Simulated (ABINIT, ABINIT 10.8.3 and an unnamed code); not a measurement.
# HgS (P3_221): one GW calculation in two programs

Aim: repeat a many-body step on HgS (P3_221) in a second program.

Main program and level: ABINIT 10.8.3 and the unnamed code; PBE and many-body steps on it, plane waves.

## (1) The starting structure

It takes space group P3_221 (No. 154, trigonal). The conventional cell has a = 4.431 Å, b = 4.431 Å, c = 9.746 Å, α = 90.00°, β = 90.00°, γ = 120.00°. Nearest to Hg lie 2 S at 2.39 Å. Nearest to S lie 2 Hg at 2.39 Å. Farther neighbours and most contacts between anions are not listed.

As a file:

```cif
data_structure
_symmetry_space_group_name_H-M 'P 1'
_symmetry_Int_Tables_number 1
_cell_length_a 4.4307
_cell_length_b 4.4307
_cell_length_c 9.7456
_cell_angle_alpha 90.000
_cell_angle_beta 90.000
_cell_angle_gamma 120.000
_cell_volume 165.69
loop_
_atom_site_label
_atom_site_type_symbol
_atom_site_fract_x
_atom_site_fract_y
_atom_site_fract_z
_atom_site_occupancy
Hg1 Hg 0.24155 0.00000 0.66667 1
Hg2 Hg 0.75845 0.75845 0.00000 1
Hg3 Hg 0.00000 0.24155 0.33333 1
S4 S 0.54349 0.00000 0.16667 1
S5 S 0.45651 0.45651 0.50000 1
S6 S 0.00000 0.54349 0.83333 1
```

The cell and positions are those that the Materials Project relaxed with its own functionals (PBE, PBE+U or r2SCAN), kept fixed. Spin-orbit coupling is left out unless a step names it.

## (2) Empty states on the mesh, 3×3×2 mesh, 585 bands

This step: ABINIT 10.8.3; DFT, PBE, plane waves, norm-conserving pseudopotentials.

The sums over transitions need many empty states on a uniform mesh; this step solves for them.

Input file run.abi:

```
acell 3*1.0 Angstrom
rprim 
  4.430708136521 0.000000000020 0.000000000000
  -2.215354068278 3.837105802972 0.000000000000
  0.000000000000 0.000000000000 9.745591000000
ntypat 2
znucl 80 16
natom 6
typat 1 1 1 2 2 2
xred 
  0.241550000000 -0.000000000000 0.666666666667
  0.758450000000 0.758450000000 -0.000000000000
  0.000000000000 0.241550000000 0.333333333333
  0.543488000000 -0.000000000000 0.166666666667
  0.456512000000 0.456512000000 0.500000000000
  0.000000000000 0.543488000000 0.833333333333
pp_dirpath "pseudos"
pseudos "Hg.upf, S.upf"
ecut 29
ngkpt 3 3 2
nshiftk 1
shiftk 0 0 0
kptopt 1
chksymbreak 0
iscf -2
irdden 1
istwfk *1
nband 585
nbdbuf 52
tolwfr 1e-09
nstep 60
prtvol 0
indata_prefix "in"
outdata_prefix "out"
tmpdata_prefix "tmp"
```

Started as:

```bash
$ OMP_NUM_THREADS=1 mpirun -n 16 abinit run.abi > log
```

Numbers of over 12 decimals in the logs are rounded to 6 here.

Log:

```text
.Version 10.8.3 of ABINIT. v10.8.2 released Aug 2026.

 Symmetries : space group P3_2 2 1 (#154); Bravais hP (primitive hexag.)
[... echo of the input left out ...]
== DATASET  1 ==================================================================
-   mpi_nproc: 16, omp_nthreads: 1 (-1 if OMP is not activated)
-    --> not optimal distribution: autoparal keyword recommended in input file <--

--- !DatasetInfo
iteration_state: {dtset: 1, }
dimensions: {natom: 6, nkpt: 6, mband: 585, nsppol: 1, nspinor: 1, nspden: 1, mpw: 8400, }
cutoff_energies: {ecut:  29.0, pawecutdg:  -1.0, }
[...]
4.56110    4.56602    4.56602    4.58256    4.58279    4.58874    4.59781    4.59819
   4.60480    4.61119    4.61135    4.63772    4.64005    4.64365    4.64589    4.65945
   4.67374
 prteigrs : prtvol=0 or 1, do not print more k-points.

== END DATASET(S) ==============================================================
================================================================================

 -outvars: echo values of variables after computation  --------
            nband         585
             nkpt           6
          spgroup         154
 [... the other variables as echoed above ...]

 Calculation completed.
```

The job ended (16 MPI ranks of AMD EPYC 7R43, shared host).

This step gave:

| Quantity | Value |
| --- | --- |
| gap | 1.689 eV |
| k of the valence top | 0, 0, 0.5 |
| k of the conduction bottom | 0, 0, 0 |
| least direct gap | 1.701 eV |
| k points computed | 6 |
| lowest point of the top converged band, above the valence top | 112.3808 eV |

On this mesh the gap is 1.689 eV.

The density comes from a self-consistent run that is not shown.

## (3) Screening, 3×3×2 mesh, 240 bands, screening to 141.5 eV

The RPA dielectric matrix is built and inverted for each q.

This step: RPA screening on PBE, plane waves, norm-conserving pseudopotentials.

run.abi, as its differences from that of step 2:

```diff
@@ -24,10 +24,11 @@
 chksymbreak 0
-iscf -2
-irdden 1
 istwfk *1
-nband 585
-nbdbuf 52
-tolwfr 1e-09
-nstep 60
-prtvol 0
+occopt 1
+irdwfk 1
+optdriver 3
+nband 240
+ecuteps 5.2
+inclvkb 2
+awtr 1
+symchi 1
 indata_prefix "in"
```

Log:

```text
.Version 10.8.3 of ABINIT. v10.8.2 released Aug 2026.

 Symmetries : space group P3_2 2 1 (#154); Bravais hP (primitive hexag.)
[... echo of the input left out ...]
== DATASET  1 ==================================================================
-   mpi_nproc: 16, omp_nthreads: 1 (-1 if OMP is not activated)

--- !DatasetInfo
iteration_state: {dtset: 1, }
dimensions: {natom: 6, nkpt: 6, mband: 240, nsppol: 1, nspinor: 1, nspden: 1, mpw: 8400, }
cutoff_energies: {ecut:  29.0, pawecutdg:  -1.0, }
electrons: {nelect:   7.80000000E+01, charge:   0.00000000E+00, occopt:   1.00000000E+00, tsmear:   1.00000000E-02, }

 SCREENING: Calculation of the susceptibility and dielectric matrices

 Based on a program developped by R.W. Godby, V. Olevano, G. Onida, and L. Reining.
 Incorporated in ABINIT by V. Olevano, G.-M. Rignanese, and M. Torrent.
.Using double precision arithmetic ; gwpc =  8

[... cell and pseudopotentials left out ...]
--------------------------------------------------------------------------------

 ==== K-mesh for the wavefunctions ====
 Number of points in the irreducible wedge :     6
[... list of points left out ...]
 Together with  6 symmetry operations and time-reversal symmetry
 yields    18 points in the full Brillouin Zone.

 ==== Q-mesh for the screening function ====
 Number of points in the irreducible wedge :     6
[... list of points left out ...]
 Together with  6 symmetry operations and time-reversal symmetry
 yields    18 points in the full Brillouin Zone.

 setmesh: FFT mesh size selected  =    27x   27x   72
          total number of points  =        52488

 vcoul_init : cutoff-mode = AUXILIARY_FUNCTION
 q-points for optical limit:   1
     1)      0.000010    0.000020    0.000030

- screening: taking advantage of time-reversal symmetry
- Maximum band index for partially occupied states nbvw = 39
- Remaining bands to be divided among processors   nbcw = 201
- Number of bands treated by each node ~12

 Number of electrons calculated from density =   78.0000; Expected =   78.0000
 average of density, n =  0.069761
 r_s =    1.5070
 omega_plasma =   25.4778 [eV]

 calculating chi0 at frequencies [eV] :
  1    0.000000E+00    0.000000E+00
  2    0.000000E+00    2.547781E+01

--------------------------------------------------------------------------------
  q-point number  1        q = ( 0.000000, 0.000000, 0.000000) [r.l.u.]
--------------------------------------------------------------------------------
[... chi0 elements left out ...]
 For q-point:  0.000010 0.000020 0.000030
  dielectric constant =   6.3112
  dielectric constant without local fields =   7.7809

  Average fulfillment of the sum rule on Im[epsilon] for q-point    1 :     71.22  [%]
[... wings left out ...]
  q-point number  2        q = ( 0.333333, 0.000000, 0.000000) [r.l.u.]
--------------------------------------------------------------------------------
[... chi0 elements left out ...]
  Average fulfillment of the sum rule on Im[epsilon] for q-point    2 :     72.90  [%]

 [... 4 further q-points ...]
```

This step gave:

```yaml
eps_infinity_with_local_fields_on_this_mesh_along_the_program_s_q_direction: 6.311
the_same_without_local_fields: 7.781
plasma_frequency: 25.48 eV
plane_waves_in_the_screening_matrix: 649
```

Local fields lower ε∞ by 19 %. On a Γ-centred mesh this coarse the value itself is usually too large, while a short band sum pulls it down.

## (4) ABINIT, norm-conserving, Godby-Needs plasmon pole

The self-energy is evaluated for the states that the input lists, and the levels follow from it, in one-shot runs by the linearised quasiparticle equation.

This step: G0W0 on PBE, plane waves, norm-conserving pseudopotentials.

run.abi, as its differences from that of step 3:

```diff
@@ -27,8 +27,17 @@
 irdwfk 1
-optdriver 3
+optdriver 4
 nband 240
+gwcalctyp 0
+ecutsigx 29
+symsigma 1
+nkptgw 2
+kptgw 
+  0.0000000000 0.0000000000 0.5000000000
+  0.0000000000 0.0000000000 0.0000000000
+bdgw 
+  38 41
+  38 42
 ecuteps 5.2
-inclvkb 2
-awtr 1
-symchi 1
+irdscr 1
+ppmodel 1
 indata_prefix "in"
```

Log:

```text
.Version 10.8.3 of ABINIT. v10.8.2 released Aug 2026.

 Symmetries : space group P3_2 2 1 (#154); Bravais hP (primitive hexag.)
[... echo of the input left out ...]
== DATASET  1 ==================================================================
-   mpi_nproc: 16, omp_nthreads: 1 (-1 if OMP is not activated)

--- !DatasetInfo
iteration_state: {dtset: 1, }
dimensions: {natom: 6, nkpt: 6, mband: 240, nsppol: 1, nspinor: 1, nspden: 1, mpw: 8400, }
cutoff_energies: {ecut:  29.0, pawecutdg:  -1.0, }
electrons: {nelect:   7.80000000E+01, charge:   0.00000000E+00, occopt:   1.00000000E+00, tsmear:   1.00000000E-02, }

 SIGMA: Calculation of the GW corrections

 Based on a program developped by R.W. Godby, V. Olevano, G. Onida, and L. Reining.
 Incorporated in ABINIT by V. Olevano, G.-M. Rignanese, and M. Torrent.
.Using double precision arithmetic ; gwpc =  8

[... cell and pseudopotentials left out ...]
--------------------------------------------------------------------------------

 ==== K-mesh for the wavefunctions ====
 Number of points in the irreducible wedge :     6
[... list of points left out ...]
 Together with  6 symmetry operations and time-reversal symmetry
 yields    18 points in the full Brillouin Zone.

 ==== Q-mesh for screening function ====
 Number of points in the irreducible wedge :     6
[... list of points left out ...]
 Together with  6 symmetry operations and time-reversal symmetry
 yields    18 points in the full Brillouin Zone.

 vcoul_init : cutoff-mode = AUXILIARY_FUNCTION
 q-points for optical limit:   1
     1)      0.000010    0.000020    0.000030
 setmesh: FFT mesh size selected  =    36x   36x   90
          total number of points  =       116640

 Number of electrons calculated from density =   78.0000; Expected =   78.0000
 average of density, n =  0.069761
 r_s =    1.5070
 omega_plasma =   25.4778 [eV]

 === KS Band Gaps ===
  >>>> For spin  1
   Minimum direct gap =   1.7008 [eV], located at k-point      :   0.0000  0.0000  0.0000
   Fundamental gap    =   1.6891 [eV], Top of valence bands at :   0.0000  0.0000  0.5000
                                       Bottom of conduction at :   0.0000  0.0000  0.0000
 SIGMA fundamental parameters:
 PLASMON POLE MODEL  1
 number of plane-waves for SigmaX                 8355
 number of plane-waves for SigmaC and W            649
 number of plane-waves for wavefunctions          8355
 number of bands                                   240
 number of independent spin polarizations            1
 number of spinorial components                      1
 number of k-points in IBZ                           6
 number of q-points in IBZ                           6
 number of symmetry operations                       6
 number of k-points in BZ                           18
 number of q-points in BZ                           18
 number of frequencies for dSigma/dE                 9
 frequency step for dSigma/dE [eV]                0.25
 number of omega for Sigma on real axis              0
 max omega for Sigma on real axis  [eV]           0.00
 zcut for avoiding poles [eV]                     0.10

 EPSILON^-1 parameters (SCR file):
 dimension of the eps^-1 matrix on file            649
 dimension of the eps^-1 matrix used               649
 number of plane-waves for wavefunctions          8355
 number of bands                                   240
 number of q-points in IBZ                           6
 number of frequencies                               2
 number of real frequencies                          1
 number of imag frequencies                          1

 matrix elements of self-energy operator (all in [eV])

 Perturbative Calculation

--- !SelfEnergy_ee
iteration_state: {dtset: 1, }
kpoint     : [   0.000,    0.000,    0.500, ]
spin       : 1
KS_gap     :    2.466
QP_gap     :    3.588
Delta_QP_KS:    1.123
data: !SigmaeeData |
     Band     E0 <VxcDFT>   SigX SigC(E0)      Z dSigC/dE  Sig(E)    E-E0       E
       38   3.615 -14.231 -17.161   2.359   0.780  -0.282 -14.677  -0.445   3.170
       39   3.615 -14.231 -17.161   2.359   0.780  -0.282 -14.677  -0.445   3.170
       40   6.081 -13.892 -10.137  -2.910   0.802  -0.248 -13.215   0.677   6.758
       41   6.081 -13.892 -10.137  -2.910   0.802  -0.248 -13.215   0.677   6.758

--- !SelfEnergy_ee
iteration_state: {dtset: 1, }
kpoint     : [   0.000,    0.000,    0.000, ]
spin       : 1
KS_gap     :    1.701
QP_gap     :    2.772
Delta_QP_KS:    1.071
data: !SigmaeeData |
     Band     E0 <VxcDFT>   SigX SigC(E0)      Z dSigC/dE  Sig(E)    E-E0       E
       38   3.603 -14.146 -17.065   2.351   0.780  -0.282 -14.589  -0.443   3.161
       39   3.603 -14.146 -17.065   2.351   0.780  -0.282 -14.589  -0.443   3.161
       40   5.304 -14.418 -11.225  -2.410   0.802  -0.246 -13.790   0.628   5.933
       41   7.061 -11.670  -7.643  -3.343   0.812  -0.231 -11.114   0.556   7.617
       42   7.061 -11.670  -7.643  -3.343   0.812  -0.231 -11.114   0.556   7.617

== END DATASET(S) ==============================================================
================================================================================

 -outvars: echo values of variables after computation  --------
           etotal      0.0000000000E+00
            nband         240
             nkpt           6
          spgroup         154
 [... the other variables as echoed above ...]

 Calculation completed.
```

This step gave:

```yaml
g0w0_gap_on_the_points_computed: 2.763 eV
starting_gap_on_the_mesh: 1.689 eV
k_of_the_valence_top: 0, 0, 0.5
k_of_the_conduction_bottom: 0, 0, 0
z_at_the_valence_top: 0.78
z_at_the_conduction_bottom: 0.802
least_direct_g0w0_gap_on_the_computed_points: 2.772 eV
```

The gap on the mesh goes from 1.69 eV to 2.76 eV, a correction of +1.07 eV.

## (5) the unnamed code, norm-conserving, Godby-Needs plasmon pole

This step: unnamed code; G0W0 on PBE, plane waves, norm-conserving pseudopotentials.

Now the one-shot GW correction: screening in the RPA, then the self-energy of the levels asked for.

Input file input.yaml:

```yaml
crystal:
  lattice:
    - [4.4307081365, 0.0, 0.0]
    - [-2.2153540683, 3.837105803, 0.0]
    - [0.0, 0.0, 9.745591]
  atoms:
    - { symbol: Hg, position: [0.24155, 0.0, 0.6666666667] }
    - { symbol: Hg, position: [0.75845, 0.75845, 0.0] }
    - { symbol: Hg, position: [0.0, 0.24155, 0.3333333333] }
    - { symbol: S, position: [0.543488, 0.0, 0.1666666667] }
    - { symbol: S, position: [0.456512, 0.456512, 0.5] }
    - { symbol: S, position: [0.0, 0.543488, 0.8333333333] }
kpoints:
  mp_grid: { grid: [3, 3, 2] }
hamiltonian:
  xc: pbe
  pseudopotentials: { kind: nc, accuracy: standard }
scf:
  occupations: { method: fixed }
gw:
  n_empty_bands: 201
  ecut_chi: 141.5
  qp_bands: [v2, c2]
  qp_kpoints: [[0.0, 0.0, 0.5], [0.0, 0.0, 0.0]]
  screening: { model: godby_needs }
  pair_densities: pseudo
  plasmon_pole_fit_frequency: 25.4778
basis:
  ecutwfc: 789.13
```

Started as:

```bash
$ dft run input.yaml --threads 16 --pin off --max-ram 29491MiB --backend cpu --events-out ev --progress --plain --runs-dir out
```

Log:

```text
Warning: basis.ecutwfc = 789.13 eV is below the records' recommended 897.975746 eV, and the density's cutoff is lower with it unless basis.ecutrho_ratio is high enough to keep the records' density cutoff: compare with a run at a higher cutoff
Engine: dft, x86_64-unknown-linux-gnu
Pseudopotentials: kind: nc
Pseudopotential: Hg, nc, valence charge 20, recommended cutoff 897.975746 eV (normal), Hg.nc.paw (PseudoDojo's, or run here from an input of PseudoDojo's; its table is named by hamiltonian.pseudopotentials.accuracy)
Pseudopotential: S, nc, valence charge 6, recommended cutoff 770 eV (normal), S.nc.paw (PseudoDojo's, or run here from an input of PseudoDojo's; its table is named by hamiltonian.pseudopotentials.accuracy)
Functional definition: PBE
  parameter kappa = 0.804
  parameter beta = 0.066725
  exchange = pbe_x(kappa = kappa, mu = beta*pi^2/3)
  correlation = pbe_c(beta = beta)
Crystal: 6 atoms, lattice volume = 165.686 Å³
Basis set: ecut = 789.13 eV, 8355 PW (Γ)
Bands: 47, of which v1, the nominal top of the filled ones, is band 39 counted from 1 (38 counted from 0)
Symmetry: 6 space group operations
Space group: P3221 (ITA 154), of the structure as read, at distance tolerance 5.5e-5 Å
k-points: 6 of 18 (time reversal used)
Non-local potential: Hg, projectors of the file, l = 0: 2, l = 1: 2, l = 2: 2, l = 3: 1
Non-local potential: S, projectors of the file, l = 0: 2, l = 1: 2, l = 2: 2
Initial density: superposition of atomic densities (chi_scale 0.1, normalization cell, long waves kept (reshape's long-wave potential 0.00 eV rms))
Initial wavefunctions: pseudopotential atomic-orbital guess
Functional: x = pbe(κ = 0.804, μ = 0.219515), c = pbe(β = 0.066725)
SCF iter   1: F=—  HF=-14501.320758 eV  |F-HF|=—  |Δ(HF+E_count)|=         —  Δρ=2.95e-2  dr2=1.33e0  ethr=3.10e-3  ⟨swp⟩=5.2  Hψ=1022  notcnv=0  defer=30
preconditioner: auto → Resta (q_TF=auto, 2.406 Å⁻¹)  ε∞=5.7  [insulator: Δε(μ)=1.954 eV  Ē_g=9.790 eV  n_scr=36 (ndim 8)  ℏωp=21.2 eV  f_vac=0.059  ε∞_Penn≈5.7]
SCF iter   2: F=—  HF=-14501.041605 eV  |F-HF|=—  |Δ(HF+E_count)|=   2.79e-1  Δρ=1.59e-2  dr2=3.24e-1  ethr=1.71e-3  ⟨swp⟩=2.2  Hψ=351  notcnv=0  defer=33
SCF iter   3: F=—  HF=-14500.980642 eV  |F-HF|=—  |Δ(HF+E_count)|=   6.10e-2  Δρ=2.88e-3  dr2=1.25e-2  ethr=4.15e-4  ⟨swp⟩=3.0  Hψ=419  notcnv=0  defer=33
SCF iter   4: F=—  HF=-14500.983407 eV  |F-HF|=—  |Δ(HF+E_count)|=   2.77e-3  Δρ=1.07e-3  dr2=1.45e-3  ethr=1.61e-5  ⟨swp⟩=2.3  Hψ=584  notcnv=0  defer=33
SCF iter   5: F=—  HF=-14500.983714 eV  |F-HF|=—  |Δ(HF+E_count)|=   3.07e-4  Δρ=3.13e-4  dr2=1.35e-4  ethr=1.86e-6  ⟨swp⟩=2.0  Hψ=493  notcnv=0  defer=33
SCF iter   6: F=—  HF=-14500.983853 eV  |F-HF|=—  |Δ(HF+E_count)|=   1.39e-4  Δρ=7.87e-5  dr2=1.25e-5  ethr=1.73e-7  ⟨swp⟩=2.0  Hψ=498  notcnv=0  defer=33
SCF iter   7: F=—  HF=-14500.983870 eV  |F-HF|=—  |Δ(HF+E_count)|=   1.66e-5  Δρ=2.21e-5  dr2=1.19e-6  ethr=1.60e-8  ⟨swp⟩=2.0  Hψ=407  notcnv=0  defer=29
SCF iter   8: F=-14500.983872 eV  HF=-14500.983872 eV  |F-HF|=3.05e-8  |Δ(HF+E_count)|=   1.94e-6  Δρ=4.43e-6  dr2=2.77e-8  ethr=1.28e-10  ⟨swp⟩=13.5  Hψ=1647  notcnv=0
SCF 1 converged in 8 iterations: F = -14500.983872 eV  dr2 = 2.77e-8
NSCF: frozen V_eff on 6 k-points
G₀W₀ screening: q 1/6
[... further progress lines ...]
NSCF: frozen V_eff on 1 k-points
NSCF: frozen V_eff on 1 k-points
SCF converged after 8 iterations
Free energy (F): -14500.983872 eV
Harris-Foulkes:  -14500.983872 eV  (|F-HF|=3.05e-8)
Internal energy: -14500.983872 eV  (E = F + TS)
E sigma→0 (E₀):  -14500.983872 eV
Fermi energy:    6.513063 eV
--- Per-component energies (eV) ---
  E_band       = -1586.224200
  E_kinetic    = 4195.093983
  E_local      = -13408.477054  (includes V_loc(G=0)·N_el)
  E_nonlocal   = 625.176697
  E_hartree    = 4449.491878
  E_xc         = -2506.286875
  E_vxc        = -1896.995776  (∫ρ·V_xc dr)
  E_ewald      = -7855.982503
  E_smearing   = -0.000000  (= −TS)
  E_closure    = -0.000000  (closes the sum)
  Σ components = -14500.983872   (vs F -14500.983872, Δ=0.00e0)
--- Band table (eV; the first three rows and the last of 6) ---
  k-point 0: bands = [... 35 lower, 5.2963, 6.4136, 6.5011, 6.5011, 8.1950, 9.9511, 9.9511, 11.1785, ... 4 higher]
  k-point 1: bands = [... 35 lower, 5.3669, 6.4484, 6.5131, 6.5131, 8.9726, 8.9726, 9.7399, 11.0388, ... 4 higher]
  k-point 2: bands = [... 35 lower, 5.0862, 5.6653, 6.0610, 6.2584, 9.1498, 9.5461, 10.1155, 10.2977, ... 4 higher]
  k-point 5: bands = [... 35 lower, 4.7921, 5.2248, 5.2248, 6.0097, 9.5693, 9.9322, 9.9322, 11.4110, ... 4 higher]
--- G₀W₀: ω_p = 25.4778 eV, 18 q-points, 201 empty bands' worth ---
  eigenvalues of the whole cell's RPA ε∞ on this k-mesh (on a slab, of 1 + 4πα/V) = 6.0449, 6.0449, 7.6464; static W/v taken at q = 0 is 0.158900
  GN-PPA: 1591728/7093525 pairs with Re ω̃² < 0 across q-mesh
    ik  band        ε_KS         Σx   Σc(E_QP)       V_xc       Z   E_QP_lin       E_QP  E_QP is
     0    38      6.5011   -17.4975     2.7408   -14.1361  0.7731     5.8778     5.8805  root
     0    39      6.5011   -17.4975     2.7408   -14.1361  0.7731     5.8778     5.8805  root
     0    40      8.1950   -11.2278    -2.7020   -14.4170  0.7951     8.6832     8.6821  root
     0    41      9.9511    -7.6391    -3.6205   -11.6636  0.8046    10.3559    10.3552  root
     1    38      6.5131   -17.5941     2.7494   -14.2220  0.7734     5.8876     5.8903  root
     1    39      6.5131   -17.5941     2.7494   -14.2220  0.7734     5.8876     5.8903  root
     1    40      8.9726   -10.1384    -3.2233   -13.8909  0.7941     9.5033     9.5018  root
     1    41      8.9726   -10.1384    -3.2233   -13.8909  0.7941     9.5033     9.5018  root
```

Run time: 19 s. Hardware: 16 threads; peak memory 3.3 GiB; 4.4 min of CPU time.

Numbers from this step:

```yaml
g0w0_gap_on_the_points_computed: 2.792 eV
starting_gap_on_the_mesh: 1.682 eV
z_at_the_valence_top: 0.7734
z_at_the_conduction_bottom: 0.7951
k_of_the_valence_top: 0, 0, -0.5
k_of_the_conduction_bottom: 0, 0, 0
gap_by_the_linearised_equation: 2.796 eV
```

Against G0W0 in ABINIT (3×3×2 mesh, 240 bands, screening to 141.5 eV, Godby-Needs plasmon pole), the gap moves by +0.029 eV.

(Continued in part 2 of 2.)

[Paths, hosts, dates, memory and timing lines, banners, echoed tables and standing remarks are left out of the program output.]

[Logs are printed without paths, hosts, clocks, repeated set-up lines and the standing remarks that a program may print on its own settings, such as how far it seeks lower states.]

[Runs of the session that timed out or met a known fault of the program may be left out.]

[Hosts, paths, dates, database ids (printed as entryN), source tags and the programs' standing remarks are cut or masked in the printed files.]

[G0W0 gaps are taken among the corrected bands and points alone; a level outside them can change the order at an edge.]

[Where the unnamed code stands beside ABINIT at settings called matched, ABINIT's density can come from a denser mesh and the files from another edition; pairs whose starting gaps differed by over 0.03 eV were left out, so agreement reads better than it is.]
